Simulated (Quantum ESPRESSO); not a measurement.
# Angle-resolved view of monolayer T-MgBr2, strain -1 %, part 2 of 3

Wanted: the bands by layer, the work function or ionisation potential, and valence spectra of monolayer T-MgBr2, strain -1 %.

Quantum ESPRESSO 7.5; DFT, PBEsol, plane waves, ultrasoft GBRV pseudopotentials, scalar-relativistic.

So far, gap on the k-mesh (eV): step 2 (relaxing the atoms) 4.87.

## Step 3: Self-consistent run

The self-consistent run comes first.

Input file scf.in:

```
&control
  calculation = 'scf'
  prefix = 'pes'
  outdir = './tmp'
  pseudo_dir = './pp'
  tprnfor = .true.
/
&system
  ibrav = 0
  nat = 3
  ntyp = 2
  ecutwfc = 40.0
  ecutrho = 200.0
  occupations = 'smearing'
  nbnd = 20
  smearing = 'fd'
  degauss = 0.00147
/
&electrons
  conv_thr = 1.8e-08
  mixing_beta = 0.3
  electron_maxstep = 120
  mixing_mode = 'local-TF'
/
ATOMIC_SPECIES
Br 79.9040 br_pbesol_v1.4.uspp.F.UPF
Mg 24.3050 mg_pbesol_v1.4.uspp.F.UPF
CELL_PARAMETERS angstrom
 3.771900000 0.000000000 0.000000000
 -1.885950000 3.266559700 0.000000000
 0.000000000 0.000000000 18.129999440
ATOMIC_POSITIONS crystal
Br 0.333333330 0.666666670 0.583499530
Mg 0.000000000 0.000000000 0.500000000
Br 0.666666670 0.333333330 0.416500470
K_POINTS automatic
12 12 1 0 0 0
```

Launch:

```console
> OMP_NUM_THREADS=1 mpirun -n 4 pw.x -nk 4 -in scf.in > scf.out
```

The program printed:

```text
[banner, memory and clock lines left out]
Program PWSCF v.7.5 starts

          URL

     Message from routine setup:
     using ibrav=0 with symmetry is DISCOURAGED, use correct ibrav instead

     G-vector sticks info

     bravais-lattice index     =            0
     lattice parameter (alat)  =       7.1279  a.u.
     unit-cell volume          =    1507.4578 (a.u.)^3
     number of atoms/cell      =            3
     number of atomic types    =            2
     number of electrons       =        24.00
     number of Kohn-Sham states=           20
     kinetic-energy cutoff     =      40.0000  Ry
     charge density cutoff     =     200.0000  Ry
     scf convergence threshold =      1.8E-08
     mixing beta               =       0.3000
     number of iterations used =            8  local-TF  mixing
     Exchange-correlation= SLA  PW   PSX  PSC
                           (   1   4  10   8   0   0   0)

     celldm(1)=   7.127858  celldm(2)=   0.000000  celldm(3)=   0.000000
     celldm(4)=   0.000000  celldm(5)=   0.000000  celldm(6)=   0.000000

     crystal axes: (cart. coord. in units of alat)
               a(1) = (   1.000000   0.000000   0.000000 )
               a(2) = (  -0.500000   0.866025   0.000000 )
               a(3) = (   0.000000   0.000000   4.806596 )

     reciprocal axes: (cart. coord. in units 2 pi/alat)
               b(1) = (  1.000000  0.577351 -0.000000 )
               b(2) = (  0.000000  1.154701  0.000000 )
               b(3) = (  0.000000 -0.000000  0.208047 )

     PseudoPot. # 1 for Br read from file:
     ./pp/br_pbesol_v1.4.uspp.F.UPF
     Pseudo is Ultrasoft + core correction, Zval =  7.0
     Generated by new atomic code, or converted to UPF format
     Using radial grid of  879 points,  6 beta functions with:
                l(1) =   0
                l(2) =   0
                l(3) =   1
                l(4) =   1
                l(5) =   2
                l(6) =   2
     Q(r) pseudized with  8 coefficients,  rinner =    1.200   1.200   1.200
                                                       1.200   1.200

     PseudoPot. # 2 for Mg read from file:
     ./pp/mg_pbesol_v1.4.uspp.F.UPF
     Pseudo is Ultrasoft, Zval = 10.0
     Generated by new atomic code, or converted to UPF format
     Using radial grid of  821 points,  7 beta functions with:
                l(1) =   0
                l(2) =   0
                l(3) =   0
                l(4) =   1
                l(5) =   1
                l(6) =   2
                l(7) =   2
     Q(r) pseudized with  8 coefficients,  rinner =    1.200   1.200   1.200
                                                       1.200   1.200

     atomic species   valence    mass     pseudopotential
     Br                7.00    79.90400     Br( 1.00)
     Mg               10.00    24.30500     Mg( 1.00)

     12 Sym. Ops., with inversion, found

   Cartesian axes

     site n.     atom                  positions (alat units)
         1        Br     tau(   1) = (  -0.0000000   0.5773500   2.8046465  )
         2        Mg     tau(   2) = (   0.0000000   0.0000000   2.4032980  )
         3        Br     tau(   3) = (   0.5000000   0.2886750   2.0019495  )

     number of k points=    19  Fermi-Dirac smearing, width (Ry)=  0.0015
                       cart. coord. in units 2pi/alat
        k(    1) = (   0.0000000   0.0000000   0.0000000), wk =   0.0138889
        k(    2) = (   0.0000000   0.0962251   0.0000000), wk =   0.0833333
        k(    3) = (   0.0000000   0.1924502   0.0000000), wk =   0.0833333
        k(    4) = (   0.0000000   0.2886753   0.0000000), wk =   0.0833333
        k(    5) = (   0.0000000   0.3849004   0.0000000), wk =   0.0833333
        k(    6) = (   0.0000000   0.4811254   0.0000000), wk =   0.0833333
        k(    7) = (   0.0000000  -0.5773505   0.0000000), wk =   0.0416667
        k(    8) = (   0.0833333   0.1443376   0.0000000), wk =   0.0833333
        k(    9) = (   0.0833333   0.2405627   0.0000000), wk =   0.1666667
        k(   10) = (   0.0833333   0.3367878   0.0000000), wk =   0.1666667
        k(   11) = (   0.0833333   0.4330129   0.0000000), wk =   0.1666667
        k(   12) = (   0.0833333   0.5292380   0.0000000), wk =   0.1666667
        k(   13) = (   0.1666667   0.2886753   0.0000000), wk =   0.0833333
        k(   14) = (   0.1666667   0.3849004   0.0000000), wk =   0.1666667
        k(   15) = (   0.1666667   0.4811254   0.0000000), wk =   0.1666667
        k(   16) = (   0.1666667   0.5773505   0.0000000), wk =   0.0833333
        k(   17) = (   0.2500000   0.4330129   0.0000000), wk =   0.0833333
        k(   18) = (   0.2500000   0.5292380   0.0000000), wk =   0.1666667
        k(   19) = (   0.3333333   0.5773505   0.0000000), wk =   0.0277778

     Dense  grid:    71873 G-vectors     FFT dimensions: (  36,  36, 160)

     Smooth grid:    51599 G-vectors     FFT dimensions: (  30,  30, 144)

     Initial potential from superposition of free atoms

     starting charge      23.6997, renormalised to      24.0000

     negative rho (up, down):  4.312E-04 0.000E+00
     Starting wfcs are   13 randomized atomic wfcs +    7 random wfcs

     per-process dynamical memory:    60.8 Mb

     Self-consistent Calculation

     iteration #  1     ecut=    40.00 Ry     beta= 0.30
     Davidson diagonalization with overlap
     ethr =  1.00E-02,  avg # of iterations =  8.7

     Threshold (ethr) on eigenvalues was too large:
     Diagonalizing with lowered threshold

     Davidson diagonalization with overlap
     ethr =  2.99E-04,  avg # of iterations =  8.6

     negative rho (up, down):  7.469E-05 0.000E+00

     total energy              =    -206.49487669 Ry
     estimated scf accuracy    <       0.07053458 Ry

     iteration #  2     ecut=    40.00 Ry     beta= 0.30
     Davidson diagonalization with overlap
     ethr =  2.94E-04,  avg # of iterations =  1.1

     negative rho (up, down):  5.996E-08 0.000E+00

     total energy              =    -206.46470076 Ry
     estimated scf accuracy    <       0.04818978 Ry

     iteration #  3     ecut=    40.00 Ry     beta= 0.30
     Davidson diagonalization with overlap
     ethr =  2.01E-04,  avg # of iterations =  2.0

     total energy              =    -206.47143177 Ry
     estimated scf accuracy    <       0.00310964 Ry

     iteration #  4     ecut=    40.00 Ry     beta= 0.30
     Davidson diagonalization with overlap
     ethr =  1.30E-05,  avg # of iterations = 13.6

     total energy              =    -206.47209122 Ry
     estimated scf accuracy    <       0.00109780 Ry

     iteration #  5     ecut=    40.00 Ry     beta= 0.30
     Davidson diagonalization with overlap
     ethr =  4.57E-06,  avg # of iterations =  5.4

     negative rho (up, down):  2.132E-08 0.000E+00

     total energy              =    -206.47210913 Ry
     estimated scf accuracy    <       0.00029382 Ry

     iteration #  6     ecut=    40.00 Ry     beta= 0.30
     Davidson diagonalization with overlap
     c_bands:  1 eigenvalues not converged
     ethr =  1.22E-06,  avg # of iterations =  8.3

     negative rho (up, down):  8.257E-07 0.000E+00

     total energy              =    -206.47212672 Ry
     estimated scf accuracy    <       0.00009720 Ry

     iteration #  7     ecut=    40.00 Ry     beta= 0.30
     Davidson diagonalization with overlap
     ethr =  4.05E-07,  avg # of iterations =  7.3

     negative rho (up, down):  9.534E-06 0.000E+00

     total energy              =    -206.47216384 Ry
     estimated scf accuracy    <       0.00000376 Ry

     iteration #  8     ecut=    40.00 Ry     beta= 0.30
     Davidson diagonalization with overlap
     ethr =  1.56E-08,  avg # of iterations =  7.6

     negative rho (up, down):  4.471E-05 0.000E+00

     total energy              =    -206.47217046 Ry
     estimated scf accuracy    <       0.00000121 Ry

     iteration #  9     ecut=    40.00 Ry     beta= 0.30
     Davidson diagonalization with overlap
     ethr =  5.06E-09,  avg # of iterations =  4.4

     negative rho (up, down):  4.675E-05 0.000E+00

     total energy              =    -206.47217062 Ry
     estimated scf accuracy    <       0.00000052 Ry

     iteration # 10     ecut=    40.00 Ry     beta= 0.30
     Davidson diagonalization with overlap
     ethr =  2.17E-09,  avg # of iterations =  2.3

     negative rho (up, down):  5.533E-05 0.000E+00

     total energy              =    -206.47217067 Ry
     estimated scf accuracy    <       0.00000023 Ry

     iteration # 11     ecut=    40.00 Ry     beta= 0.30
     Davidson diagonalization with overlap
     ethr =  9.46E-10,  avg # of iterations =  3.7

     negative rho (up, down):  5.508E-05 0.000E+00

     total energy              =    -206.47217070 Ry
     estimated scf accuracy    <       0.00000005 Ry

     iteration # 12     ecut=    40.00 Ry     beta= 0.30
     Davidson diagonalization with overlap
     ethr =  2.12E-10,  avg # of iterations =  4.9

     negative rho (up, down):  7.691E-05 0.000E+00

     End of self-consistent calculation

          k = 0.0000 0.0000 0.0000 (  6459 PWs)   bands (ev):

   -77.5938 -44.5515 -44.5515 -44.5504 -17.5907 -17.0544  -6.8839  -4.4525
    -4.1330  -4.1330  -3.8048  -3.8048   1.0660   2.1745   3.1874   3.2803
     4.2310   5.2285   5.2286   5.3167

          k = 0.0000 0.0962 0.0000 (  6423 PWs)   bands (ev):

   -77.5938 -44.5517 -44.5515 -44.5504 -17.5549 -17.0335  -6.8479  -4.5939
    -4.2556  -4.2061  -4.0494  -3.8306   1.3553   2.4816   3.2790   3.3525
     4.2440   5.0241   5.2914   5.3708

          k = 0.0000 0.1925 0.0000 (  6415 PWs)   bands (ev):

   -77.5938 -44.5524 -44.5517 -44.5503 -17.4535 -16.9766  -6.7625  -5.1674
    -4.6085  -4.3836  -4.2876  -3.9132   1.9665   3.0053   3.4834   3.6050
     4.2142   4.8915   5.2275   5.6938

          k = 0.0000 0.2887 0.0000 (  6432 PWs)   bands (ev):

   -77.5937 -44.5534 -44.5519 -44.5501 -17.3045 -16.9005  -6.7226  -5.8605
    -5.1088  -4.5939  -4.3078  -4.0365   2.3695   2.9046   3.6644   4.0581
     4.5494   4.9089   5.4969   5.9190

          k = 0.0000 0.3849 0.0000 (  6426 PWs)   bands (ev):

   -77.5937 -44.5544 -44.5522 -44.5499 -17.1378 -16.8306  -6.9108  -6.3843
    -5.3160  -4.7806  -4.3597  -4.1621   2.0922   2.8898   3.6698   4.4578
     4.7977   5.4312   5.6643   5.9261

          k = 0.0000 0.4811 0.0000 (  6448 PWs)   bands (ev):

   -77.5936 -44.5551 -44.5523 -44.5498 -16.9943 -16.7930  -7.2189  -6.6837
    -5.2389  -4.9064  -4.4564  -4.2531   1.7627   2.8685   3.4360   4.7096
     5.3578   5.8630   6.0006   6.3262

          k = 0.0000-0.5774 0.0000 (  6456 PWs)   bands (ev):

   -77.5936 -44.5553 -44.5524 -44.5498 -16.9303 -16.7889  -7.3488  -6.7891
    -5.1537  -4.9505  -4.5222  -4.2861   1.6396   2.8712   3.3026   4.7085
     5.8323   6.2080   6.3549   6.6877

          k = 0.0833 0.1443 0.0000 (  6433 PWs)   bands (ev):

   -77.5938 -44.5522 -44.5517 -44.5503 -17.4863 -16.9946  -6.7865  -4.9443
    -4.5846  -4.2799  -4.2014  -3.9369   1.8096   2.9664   3.4276   3.5008
     4.1559   4.9720   5.0971   5.7215

          k = 0.0833 0.2406 0.0000 (  6428 PWs)   bands (ev):

[...]
4.2795   4.8761   5.2319   5.6796

          k = 0.0833 0.3368 0.0000 (  6433 PWs)   bands (ev):

[...]
4.7030   5.1501   5.5383   5.6709

          k = 0.0833 0.4330 0.0000 (  6446 PWs)   bands (ev):

[...]
5.0959   5.5953   5.8626   5.9987

          k = 0.0833 0.5292 0.0000 (  6458 PWs)   bands (ev):

[...]
5.4428   5.9221   6.4989   6.8316

          k = 0.1667 0.2887 0.0000 (  6419 PWs)   bands (ev):

[...]
4.5316   5.0024   5.2281   5.6819

          k = 0.1667 0.3849 0.0000 (  6435 PWs)   bands (ev):

[...]
5.1013   5.4168   5.6277   5.7967

          k = 0.1667 0.4811 0.0000 (  6446 PWs)   bands (ev):

[...]
5.4016   5.6814   6.2803   6.4968

          k = 0.1667 0.5774 0.0000 (  6452 PWs)   bands (ev):

   -77.5936 -44.5550 -44.5530 -44.5497 -16.8850 -16.7771  -7.1710  -6.6238
    -5.6316  -5.2599  -4.6281  -4.4510   2.2659   3.6655   3.9225   4.9186
     5.1252   6.4715   6.5490   6.8929

          k = 0.2500 0.4330 0.0000 (  6437 PWs)   bands (ev):

   -77.5936 -44.5546 -44.5531 -44.5498 -16.9491 -16.7733  -6.9531  -6.4219
    -5.8673  -5.2008  -4.8243  -4.3404   2.6459   3.7897   4.2759   5.1517
     5.4943   5.7436   5.9383   6.2162

          k = 0.2500 0.5292 0.0000 (  6467 PWs)   bands (ev):

   -77.5936 -44.5546 -44.5535 -44.5497 -16.8568 -16.7721  -6.9774  -6.4481
    -6.0694  -5.4929  -4.7012  -4.4511   2.5546   4.0113   4.2553   5.2286
     5.7632   6.1788   6.4716   6.7644

          k = 0.3333 0.5774 0.0000 (  6477 PWs)   bands (ev):

   -77.5936 -44.5542 -44.5541 -44.5497 -16.7974 -16.7974  -6.8505  -6.3348
    -6.3348  -5.7181  -4.5732  -4.5732   2.6027   4.1834   4.1834   5.8365
     6.2554   6.2554   6.3773   6.6552

     the Fermi energy is    -0.8652 ev

!    total energy              =    -206.47217071 Ry
     estimated scf accuracy    <       0.00000001 Ry
     smearing contrib. (-TS)   =       0.00000000 Ry
     internal energy E=F+TS    =    -206.47217071 Ry

     The total energy is F=E-TS. E is the sum of the following terms:
     one-electron contribution =    -647.73364186 Ry
     hartree contribution      =     322.09515562 Ry
     xc contribution           =     -56.08533014 Ry
     ewald contribution        =     175.25164567 Ry

     convergence has been achieved in  12 iterations

     negative rho (up, down):  7.691E-05 0.000E+00

     Forces acting on atoms (cartesian axes, Ry/au):

     atom    1 type  1   force =    -0.00000000   -0.00000000    0.00155444
     atom    2 type  2   force =    -0.00000000    0.00000000    0.00000000
     atom    3 type  1   force =     0.00000000    0.00000000   -0.00155444

     Total force =     0.002198     Total SCF correction =     0.000217

     XML data file, charge density, pseudopotentials, collected wavefunctions

                                        0.00s GPU  (     431 calls)
```

Elapsed: 29 s, on 4 MPI ranks of Arm Neoverse V1, shared host; 1.9 min of CPU time.

This step gave:

```
free energy  : -2809.1970 eV
Fermi energy : -0.8652 eV
```

## Step 4: Planar potential and vacuum level

pp.x writes the bare plus Hartree potential and average.x takes its planar mean, whose flat part in the vacuum is the vacuum level.

Input file pp.in:

```
&inputpp
  prefix = 'pes'
  outdir = './tmp'
  filplot = 'v.dat'
  plot_num = 11
/
```

Input file average.in:

```
1
v.dat
1.0
400
3
3.779
```

Launch:

```console
> OMP_NUM_THREADS=1 pp.x -in pp.in > pp.out
> OMP_NUM_THREADS=1 average.x < average.in > average.out
```

The program printed:

```text
[banner, memory and clock lines left out]
Program POST-PROC v.7.5 starts

          URL

     ./tmp/pes.save/

     IMPORTANT: XC functional enforced from input :
     Exchange-correlation= PBESOL
                           (   1   4  10   8   0   0   0)
     Any further DFT definition will be discarded
     Please, verify this is what you really want

     G-vector sticks info

     negative rho (up, down):  7.691E-05 0.000E+00

     Calling punch_plot, plot_num =  11
     Writing data to file  v.dat
     Message from routine chdens:
     namelist plot not found or invalid, exiting
```

It took 2.1 s on 1 MPI rank.

This step gave:

| Quantity | Value |
| --- | --- |
| ionisation potential, upper face | 7.275 eV |
| upper vacuum level less the lowest empty level (Kohn–Sham affinity) | 2.404 eV |
| ionisation potential, lower face | 7.275 eV |

From the valence-band maximum. Table of planar mean, electrostatic potential by z:

z (Å), planar mean, electrostatic potential (eV) and a bar from the least value:
```
        0       7.28 ##############################
        1       7.27 ##############################
        2       7.27 ##############################
        3       7.28 ##############################
        4       7.27 ##############################
        5       7.26 ##############################
        6       6.96 #############################
        7       1.35 ###############
        8       0.15 #############
        9      -4.94 
       10      -1.39 #########
       11       2.57 ##################
       12       6.80 #############################
       13       7.26 ##############################
       14       7.27 ##############################
       15       7.27 ##############################
       16       7.28 ##############################
       17       7.28 ##############################
       18       7.27 ##############################
```

[end of part 2 of 3]

[Logs are printed without paths, hosts, clocks, repeated set-up lines and the standing remarks that a program may print on its own settings, such as how far it seeks lower states.]

[Hosts, paths, dates, database ids (printed as entryN), source tags and the programs' standing remarks are cut or masked in the printed files.]

[Maps of the electrostatic potential energy from the unnamed code leave out the sawtooth potential of an applied field or a dipole correction, so their vacuum need not be flat; work functions include it.]
